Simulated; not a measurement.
# The complex O_N-Al_Si in Si3N4 (P6_3/m) at charge +1, part 2 of 2

Aim: the structure, spin and electronic states of O_N-Al_Si in Si3N4 (P6_3/m) with charge +1. The model is a cell of 126 host atoms with 1 N and 1 Si taken out and 1 O and 1 Al put in.

Plane-wave PAW DFT, PBEsol; relaxation and single points of a defect supercell at fixed charge in a uniform background.

So far: Set-up; Geometry, PBEsol.

### 3. Single point on the relaxed structure

Level of this step: plane-wave PAW DFT, PBEsol; single point of a charged defect supercell on the structure relaxed with PBEsol; PAW set soft_1.

The relaxed structure is kept and the sampling changed to a 2×2×2 shifted mesh. This run also reports how far each state near the gap is spread, and the spin density at the nuclei.

The sampling is now a 2×2×2 shifted mesh.

File qp1_M1.point/input.yaml:

```yaml
crystal:
  checkpoint: "../qp1_M1.relax.run"
  host: checkpoint
total_charge: 1
basis:
  ecutwfc: 420
  xc_grid: 2
hamiltonian:
  xc: pbesol
  pseudopotentials: { kind: paw, paw: { folder: soft_1 }, xc_functional: pbe }
kpoints:
  mp_grid: { grid: [2, 2, 2], shift: [0.5, 0.5, 0.5] }
magnetization:
  spin_polarized: true
  initial_magnetization: 1
  spin_locking: { lock_magnetization: hard }
scf:
  occupations: { method: fermi_dirac, width: 0.01 }
  max_iter: 60
output:
  forces: true
  eigenvalues: true
  charged_corrections:
    epsilon: [4.29, 4.29, 4.37]
    static_epsilon: [8.29, 8.29, 8.25]
    defect_position: [0.515065, 0.383521, 0.583333]
  eigenstates: { localisation: true }
  populations: true
  efg: {}
checkpoint:
  read: "../qp1_M1.relax.run"
  write: "../qp1_M1.point.run"
  compress: false
  write_wavefunctions: false
  write_every: 100000
```

Launch:

```console
dft run input.yaml --threads 4 --pin off --max-ram 15073MiB --backend cpu --events-out ev --progress --plain --runs-dir out
```

Numbers of over 12 decimals in the logs are rounded to 6 here.

Log:

```text
[...]
crystal.checkpoint: the structure is that of <dir>, a `relax` run, at its step 7: its result, under pbesol at a charge of 1 e; 126 atoms read, 0 with a starting moment; crystal.structure_sha256 for this input is
[...]
Crystal: 126 atoms, lattice volume = 1318.628 Å³
Basis set: ecut = 420 eV, 25805 PW (Γ), exchange–correlation on 180×180×120 points (8 copies of the dense FFT grid, shifted against one another)
Bands: 414, of which v1, the nominal top of the filled ones, is band 288 counted from 1 (287 counted from 0)
Symmetry: 1 space group operations
[...]
k-points: 4 of 8 (time reversal used)
[...]
Starting moments: Σ|m| = 1 μB on 126 of 126 sites; this step starts from the density that it was given
[...]
SCF iter  14: F=-61057.334827 eV  HF=-61057.334827 eV  |F-HF|=1.48e-8  |Δ(HF+E_count)|=   2.62e-9  Δρ=4.67e-7 (↑2.87e-7 ↓4.67e-7)  dr2=1.96e-8  dr2_m=3.27e-10  M=1.000 μB ∫|m|=1.082 μB  ethr=8.73e-12  ⟨swp⟩=3.0  Hψ=7368  notcnv=0
SCF 1 converged in 14 iterations: F = -61057.334827 eV  dr2 = 1.96e-8
[...]
SCF converged after 14 iterations
Stability checked in part: among states of this total moment the steps that led to this state did not find it unstable. No probe was made; neither looks for a lower state of another moment (fixed_total_moment; see scf.lower_state_search)
Magnetization: 1.0000 μB (288.0000 up, 287.0000 down)
Absolute magnetization: 1.0832 μB (∫|ρ↑−ρ↓|, with the PAW one-centre terms)
[...]
Per-site moments (μB) at R_I (Å): [(-0.00010923, 0.715397), (-0.000145114, 0.718009), (-0.000167941, 0.714531), [... 123 left out ...]
Free energy (F): -61057.334827 eV
[...]
Internal energy: -61057.327912 eV  (E = F + TS)
E sigma→0 (E₀):  -61057.331370 eV
Entropy (-TS):   -0.006915 eV (-0.055 meV/atom)
Fermi energy:    7.945593 (↑ 10.170912, ↓ 7.945593) eV
[...]
--- Forces (eV/Å), atoms counted from 1 ---
  atom   1  Si     0.01942812    -0.00031526    -0.00134857
  atom   2  Si     0.08377669    -0.09204650    -0.00277754
  [... 38 atoms left out ...]
  atom  41  N      0.00024756     0.04516326     0.00178009
  [... 2 atoms left out ...]
  atom  44  Si     0.13719508    -0.11935513     0.00967050
  [... 11 atoms left out ...]
  atom  56  Al    -0.09110098    -0.06082759     0.01209747
  [... 2 atoms left out ...]
  atom  59  Si    -0.01049786    -0.01097921     0.00775734
  [... 2 atoms left out ...]
  atom  62  N     -0.04162326     0.00818741    -0.00289095
  [... 11 atoms left out ...]
  atom  74  N      0.00583598     0.02971171     0.00101148
  [... 8 atoms left out ...]
  atom  83  O      0.00564201     0.02053420     0.00335895
  [... 17 atoms left out ...]
  atom 101  Si    -0.00156899    -0.01786874    -0.00466246
  [... 14 atoms left out ...]
  atom 116  N      0.01667420     0.03081886     0.01754847
  [... 8 atoms left out ...]
  atom 125  N      0.00137062     0.04617293     0.00077545
  [... 1 atom left out ...]
  max |Σ_I F_I| component: 4.14e-6 eV/Å
--- PAW observables at the nuclei: V_zz in 10²¹ V/m², potentials from the cell's mean, atoms counted from 1 ---
  [... 80 lines on atoms farther from the defect left out ...]
  atom  41  N  V_zz =    -5.062655   η = 0.2067   by run symmetry: allowed
            electrostatic potential = -515.323025 V   contact ρ = 1403.680373 e/Å³   contact ρ_s (e/Å³): all electrons +0.002844, valence +0.013254
  [... 4 lines on atoms farther from the defect left out ...]
  atom  44  Si V_zz =    -1.168807   η = 0.1912   by run symmetry: allowed
[...]
atom  56  Al V_zz =    +5.450660   η = 0.1157   by run symmetry: allowed
[...]
atom  59  Si V_zz =    +4.904734   η = 0.2954   by run symmetry: allowed
[...]
atom  62  N  V_zz =    +2.210707   η = 0.6467   by run symmetry: allowed
[...]
atom  74  N  V_zz =    -3.057089   η = 0.7840   by run symmetry: allowed
[...]
atom  83  O  V_zz =    -9.002437   η = 0.6282   by run symmetry: allowed
[...]
atom 101  Si V_zz =    +4.901471   η = 0.2944   by run symmetry: allowed
[...]
atom 116  N  V_zz =    -3.057654   η = 0.7882   by run symmetry: allowed
[...]
atom 125  N  V_zz =    -5.061219   η = 0.2060   by run symmetry: allowed
[...]
F Makov-Payne    = n/a  (the rows are of the electrons' constant alone; dft place-levels tells what screens the charge)
[...]
--- Band table (eV; the first three rows and the last of 8) ---
[...]
[... further k-points left out ...]
--- Löwdin populations: 126 sites ---
  site symbol       q [e]    m [muB]
     0     Si      2.6391    -0.0009
     1     Si      2.6398    -0.0021
  [... 38 atoms left out ...]
    40      N      5.8929     0.0098
  [... 2 atoms left out ...]
    43     Si      2.6413    -0.0024
  [... 11 atoms left out ...]
    55     Al      1.8434    -0.0030
  [... 2 atoms left out ...]
    58     Si      2.5750    -0.0006
  [... 2 atoms left out ...]
    61      N      5.9285     0.1228
  [... 11 atoms left out ...]
    73      N      5.9664     0.0169
  [... 8 atoms left out ...]
    82      O      6.6932     0.0008
  [... 17 atoms left out ...]
   100     Si      2.5748    -0.0006
  [... 14 atoms left out ...]
   115      N      5.9661     0.0171
  [... 8 atoms left out ...]
   124      N      5.8928     0.0099
  [... 1 atom left out ...]
  spilling = 0.013931 (of n_electrons = 575.000000)
```

It took 8.5 min on 4 threads of Arm Neoverse V2, shared host; peak memory 9.9 GiB.

Under PBEsol at a 2×2×2 shifted mesh the largest force component on this structure is 0.14 eV/Å, so it isn't at rest in these settings.

From eigenstates.tsv, first k-point; energies on the run's zero. The participation number counts the atoms that a state is spread over, of 126; bands count from 0.

```
spin  band  energy (eV)  occupation  participation  largest share on  share
down   282        7.596        1.00           29.4               N23   0.10
down   283        7.614        1.00           58.0              N107   0.04
down   284        7.766        1.00           29.2               N64   0.07
down   285        7.792        1.00           28.4               N62   0.08
down   286        7.841        1.00           56.4               N23   0.05
down   287        7.943        0.56           16.4               N62   0.18
down   288       12.404        0.00           19.7             Si101   0.11
down   289       12.671        0.00          100.1               Si5   0.02
down   290       12.722        0.00          106.9              Si54   0.02
down   291       12.756        0.00           79.9             Si101   0.04
down   292       12.962        0.00           73.9               Si9   0.03
  up   282        7.536        1.00           44.3               N62   0.06
  up   283        7.584        1.00           61.1               N78   0.03
  up   284        7.702        1.00           22.8               N62   0.13
  up   285        7.730        1.00           28.0               N22   0.07
  up   286        7.800        1.00           68.7              N116   0.03
  up   287        7.856        1.00           43.7               N62   0.06
  up   288       12.402        0.00           19.7             Si101   0.11
  up   289       12.668        0.00          100.0               Si5   0.02
  up   290       12.719        0.00          107.2              Si54   0.02
  up   291       12.752        0.00           79.6             Si101   0.04
  up   292       12.960        0.00           74.2               Si9   0.03
```

Löwdin populations of the atoms near the centre, and their excess over far atoms of the same element, which can also hold differences between inequivalent host sites (the log counts sites from 0):

| atom | distance from the centre (Å) | electrons | excess |
| --- | --- | --- | --- |
| Al56 | 0.94 | 1.843 | - |
| O83 | 0.97 | 6.693 | - |
| N62 | 2.22 | 5.929 | 0.032 |
| N116 | 2.24 | 5.966 | 0.069 |
| N74 | 2.24 | 5.966 | 0.070 |
| Si101 | 2.39 | 2.575 | -0.063 |
| Si59 | 2.40 | 2.575 | -0.063 |
| Si44 | 2.98 | 2.641 | 0.003 |

The largest moments in the atoms' spheres: N62 0.08, N104 0.04, N20 0.04, N65 0.02, N107 0.02, N23 0.02 μB.

Isotropic hyperfine couplings from the contact spin densities (Fermi contact term with core polarisation, no dipolar part), the largest:

| atom | isotope | distance from the centre (Å) | contact spin density (e/Å³) | A (MHz) |
| --- | --- | --- | --- | --- |
| Al56 | 27Al | 0.94 | -0.0333 | -5.8 |
| Si52 | 29Si | 3.69 | -0.0415 | 5.5 |
| Si44 | 29Si | 2.98 | -0.0403 | 5.3 |
| Si98 | 29Si | 3.04 | -0.0255 | 3.4 |
| Si14 | 29Si | 3.05 | -0.0254 | 3.3 |
| Si94 | 29Si | 4.69 | -0.0247 | 3.3 |
| Si10 | 29Si | 4.69 | -0.0246 | 3.2 |
| Si86 | 29Si | 4.12 | -0.0238 | 3.1 |
| Si2 | 29Si | 4.12 | -0.0237 | 3.1 |
| Si92 | 29Si | 3.56 | -0.0217 | 2.9 |

From the caveats of place-levels on the PBEsol run of this state at a 2×2×2 shifted mesh, each cut to its opening words:

- charge +1 (1 μB): it parts from the run at its places by a charge that spreads by about 3.8 Å along one vector (1.5 Å or more is wide), by its potential at epsilon [4.29, 4.29, [...]
- charge +1 (1 μB): a band-filling correction moves a carrier to the host's band edge, which changes its energy by -0.269 eV
- charge +1 (1 μB): its alignment with the host at atomic sites is doubtful: the mean over the far sites moves by +0.0526 eV from their farther parts to their nearer, more than [...]

### 4. Outcome

| Quantity | Value |
| --- | --- |
| charge | +1 |
| total moment | 1.00 μB, locked in the input |
| energy gained in the first finished relaxation of this state as set up | 5.18 eV, from the randomly displaced start |
| largest displacement from the ideal sites | 0.10 Å |
| atoms nearest to the centre | Al 0.94, O 0.97, N 2.22, N 2.24, N 2.24, Si 2.39, Si 2.40 Å |
| states at the filling edge | filled in part |
| largest moment in an atom's sphere | 0.08 μB on N62 |

What this shows: At charge +1 the cell relaxes by 5.18 eV from its start (a figure that depends in part on that start) in its first finished relaxation; after the last one (PBEsol) atoms stand up to 0.10 Å from the ideal sites. place-levels (PBEsol) holds charge +1 at 1 μB, and puts (+1/0) at 0.00 eV (with band filling) above the valence top, with a gap of 4.19 eV. The energy fell by 5.177 eV from the randomly displaced start; against the sites as typed, N74 ends farthest off, by 0.10 Å, once the mean shift is taken out. Against a neutral run at the same places, place-levels reads the difference in charge as wide (3.82 Å where it is widest against the cell, wide from 1.51 Å); the carrier so read can be that of either run. Under PBEsol at a 2×2×2 shifted mesh, some levels at the filling edge are filled in part, under a smearing of 0.01 eV. Under PBEsol at a 2×2×2 shifted mesh, the place-levels run that reads this state adds a band-filling term of -0.27 eV, which it does where it finds carriers beyond a band edge of the host. Under PBEsol the spin or a carrier reads as spread out; as far as it is, those hyperfine couplings shrink as the cell grows and aren't those of a centre alone. What this leaves open: the images are only 8.7 Å apart; PBEsol makes the gap too small and tends to spread out bound carriers; force components of up to 0.14 eV/Å remain in a run at the final settings.

[Logs are printed without paths, hosts, clocks, repeated set-up lines and the standing remarks that a program may print on its own settings, such as how far it seeks lower states.]

[Hosts, paths, dates, database ids (printed as entryN), source tags and the programs' standing remarks are cut or masked in the printed files.]

[A defect's name tells the site on which it was built; relaxed atoms can leave that site.]

[For some hosts the program warned that the k-mesh of the response run may be too coarse for force constants and the static dielectric constant; such warnings are not shown here.]
